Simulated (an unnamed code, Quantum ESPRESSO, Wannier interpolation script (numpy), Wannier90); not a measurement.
# Turning the moments of BeCo, part 2 of 2

The moments of BeCo are set along different axes. Does the Hall vector follow them, and does its size change?

unnamed code; PBE, plane waves, spinors with spin–orbit coupling; Wannier interpolation.

So far. Step 4 (Sums over the zone): On the meshes from coarse to fine the spin Hall component z:xy at 200 K reads 140, 123 and 134 (hbar/e) S/cm. The last step changes it by about 8 %. Step 5 (Self-consistent run, the unnamed code): The largest moment ends at 0.45 μB, far under the largest typed one.

## 7. Interpolation on dense meshes

Level of this step: Wannier interpolation of PBE plane-wave DFT on spinors with spin-orbit coupling, norm-conserving fully relativistic potentials; rigid bands, intrinsic parts; majority spin along the axis (Wannier interpolation script (numpy)).

The script again builds its own model from the overlaps and sums it.

Contents of berry.in:

```
seed = w
model = projections
fermi_energy = 15.08806
temperature = 200
threads = 2
electrons = 11
moments = 0.002 0.002 0.002  0.258 0.258 0.258
meshes = 20 20 20  45 45 45  70 70 70
reduce_mesh = true
outer_window = 5.32 62.64
frozen_window = 5.32 18.09
subspace_iterations = 15
spread_steps = 150
start = atomic
l_leaves_out = 2 4  # p shells of the metals
broadening = 0.1
plane = -0.0 -0.5 -0.5  0 1 0  0 0 1
plane_points = 61
node_window = 0.2
node_mesh = 14
tight_binding_limit = true
bands_file = bands.tsv
path = 0 0 0  0 0.5 0  0.5 0.5 0  0 0 0  0.5 0.5 0.5  0 0.5 0
check_window = 1.5
```

Started as:

```sh
$ python berry.py berry.in
```

The program printed:

```text
Wannier interpolation of Berry-phase quantities

 bands 62, functions 26, k-points 125 (5 5 5), neighbours 6
 states in the outer window: 44 to 51; frozen: 12 to 14
 subspace: Omega_I = 13.9323 A^2 after 15 iterations; least singular value of the projections 1.00e-01; spread descent 44 steps; share on the trial orbitals 0.9918
 total spread 22.7197 A^2
   n      centre (A)                     spread (A^2)
   1    0.0000    0.0000    0.0000     0.9685
   2    0.0000    0.0000    0.0000     0.9696
   3    0.0000    0.0000    0.0000     0.8175
   4    0.0000    0.0000    0.0000     0.8192
   5    0.0000    0.0000    0.0000     0.8176
   6    0.0000    0.0000    0.0000     0.8192
[...]
sums are averaged over 12 operations of the point group (6 with time reversal)
 Fermi level of the model for 11 electrons at 200 K: 15.0656 eV (-22 meV from the typed one)

 bands on the path within 1.5 eV of the Fermi level: miss against the run's own, r.m.s. 14.7 meV, largest 61 meV (966 levels)
 model ready after 9 s

 anomalous Hall conductivity at the Fermi level (S/cm)
   mesh            T = 0: yz          zx          xy    |  T: yz          zx          xy       seconds   points summed
   20   20   20        212.8       212.8       212.8  |       190.6       190.6       190.6       4.7      8000
   45   45   45        166.9       166.9       166.9  |       167.9       167.9       167.9       6.3     10625
   70   70   70        176.0       176.0       176.0  |       201.4       201.4       201.4      20.6     36000
 mesh 20 20 20: spin Hall z:xy x:yz y:zx     218.3     218.3     218.3; orbital    1186.2    1186.2    1186.2; Nernst   0.025   0.025   0.025
 mesh 45 45 45: spin Hall z:xy x:yz y:zx     200.4     200.4     200.4; orbital    1182.7    1182.7    1182.7; Nernst  -0.230  -0.230  -0.230
 mesh 70 70 70: spin Hall z:xy x:yz y:zx     171.5     171.5     171.5; orbital    1210.4    1210.4    1210.4; Nernst  -0.109  -0.109  -0.109
 without the off-diagonal position elements, mesh 45 45 45, at T:       168.1       168.1       168.1
 largest part removed by the averaging on the shifted mesh 20 20 20 (noise of model and mesh): ahc 9, shc 68, ohc 175

 at the Fermi level, T = 200 K: states below 11.000, density of states 1.862 /eV a cell
 anomalous Nernst conductivity yz zx xy (A/(m K)):    -0.109    -0.109    -0.109
 plasma energies xx yy zz (eV):    6.711    6.711    6.711
 spin moment of the model (muB):    0.248    0.248    0.248
 orbital moment about the atoms (muB):   0.0224   0.0224   0.0224
 spin Hall conductivity ((hbar/e) S/cm); rows current, columns field
   x         0.0      -11.8       11.8
            14.6      -26.4      171.5
           -14.6     -171.5       26.4
   y        26.4      -14.6     -171.5
            11.8        0.0      -11.8
           171.5       14.6      -26.4
   z       -26.4      171.5       14.6
          -171.5       26.4      -14.6
           -11.8       11.8        0.0
 orbital (atom-centred) Hall conductivity ((hbar/e) S/cm); rows current, columns field
   x         0.0      -12.5       12.5
             3.6       -9.4     1210.4
            -3.6    -1210.4        9.4
   y         9.4       -3.6    -1210.4
            12.5        0.0      -12.5
          1210.4        3.6       -9.4
   z        -9.4     1210.4        3.6
         -1210.4        9.4       -3.6
           -12.5       12.5        0.0
[...]
curvature map on 61 x 61 points: largest |Omega| x y z (A^2)        9.0       20.6       20.6

 touching points of neighbouring bands within 0.2 eV: 5 found (4 s; the search isn't exhaustive)
    k (fractional)              lower band  E-EF (eV)  Chern number
  -0.0498  -0.0498  -0.0497       10       0.128       +1
   0.0498   0.0498   0.0497       10       0.128       -1
  -0.4992   0.1607   0.1609       11      -0.144 line or unresolved
   0.1607  -0.4992   0.1609       11      -0.144 line or unresolved
   0.1608   0.1608  -0.4991       11      -0.144 line or unresolved

 done after 52 s
```

Elapsed: 52 s, on 2 threads of Arm Neoverse V2, shared host; peak memory 0.36 GiB.

Counting electrons on the dense mesh moves the Fermi energy by -22 meV from the typed one; the mesh and smearing of the self-consistent run and the miss of the model all enter. All sums of the script use the moved value.

The model follows the run's bands within 1.5 eV of the Fermi energy to 15 meV r.m.s. and 61 meV at worst, inside the 50 and 400 meV that were set as limits.

On the meshes from coarse to fine the Hall conductivity along the spin axis at 200 K reads 330, 291 and 349 S/cm. The last step changes it by about 17 %, so the sum is not converged.

T = 200 K, mesh [70, 70, 70]. The anomalous Hall conductivity, yz = zx = xy by shift of the Fermi energy, zero at the neutral filling:

```csv
shift of the Fermi energy (eV),"anomalous Hall conductivity, yz = zx = xy (S/cm)"
-1.50,-206
-1.40,83.9
-1.35,148
-1.25,343
-1.20,228
-1.10,216
-1.00,-139
-0.95,-237
-0.85,-457
-0.75,-702
-0.70,-794
-0.60,-805
-0.55,-636
-0.45,-279
-0.35,-12.3
-0.30,120
-0.20,47.7
-0.10,167
-0.05,173
0.00,201
0.05,168
0.10,157
0.20,95.1
0.30,-1.2
0.35,-29.8
0.45,-33.9
0.55,10.3
0.60,-21.4
0.70,-5.4
0.75,6.8
0.85,26.4
0.95,67.4
1.00,26.6
1.10,36.9
1.20,2.5
1.25,8.9
1.35,28.1
1.40,-6.1
1.50,44
```

## 8. Side by side

```csv
run,Hall conductivity along the spin axis (S/cm),"miss along the path near the Fermi energy, r.m.s. (eV)",Hall vector (S/cm)
"spin along (0.00, 0.00, 1.00)",252,0.0144,"(0, 0, 252)"
"spin along (0.58, 0.58, 0.58)",349,0.0147,"(201, 201, 201)"
```

## 9. Summary of results

* Hall conductivity along the spin axis, spin along (0.00, 0.00, 1.00): 252 S/cm, in doubt
* Hall conductivity along the spin axis, spin along (0.58, 0.58, 0.58): 349 S/cm, in doubt

**Reading.** The part along the spin axis is 252 and 349 S/cm for the axes in turn, a spread of 28 % of the largest, against a last mesh step of up to 58 S/cm. In doubt for spin along (0.00, 0.00, 1.00): the Hall value (not converged in the mesh) and the spin Hall value (on the coarsest mesh the averaging over the point group removed a part that isn't small against it). In doubt for spin along (0.58, 0.58, 0.58): the Hall value (not converged in the mesh). The key l_leaves_out is set in some of the runs alone, so the orbital Hall values in their logs rest on different operators. Some of the Wannier steps also ran the program's own minimisation, which isn't used in the sums. The free energies of the axes agree within 0.05 meV a cell, too close to name an easy axis. Only the intrinsic part is computed; wherever there are carriers, scattering adds side-jump and skew parts of either sign. The moments ended far under the typed ones, so the state and its Hall response may hang strongly on the settings.

[Logs and program files are shortened in this print: banners, set-up blocks, solver, clock and traceback lines can be left out without a mark of their own.]

[Logs are printed without paths, hosts, clocks, repeated set-up lines and the standing remarks that a program may print on its own settings, such as how far it seeks lower states.]

[Hosts, paths, dates, database ids (printed as entryN), source tags and the programs' standing remarks are cut or masked in the printed files.]

[Where a cell is said to come from a database of computed structures, the database is the Materials Project.]

[Lattice constants of own cells that a recipe calls measured were typed without a cited source.]

[This study's Quantum ESPRESSO runs used version 7.5.]
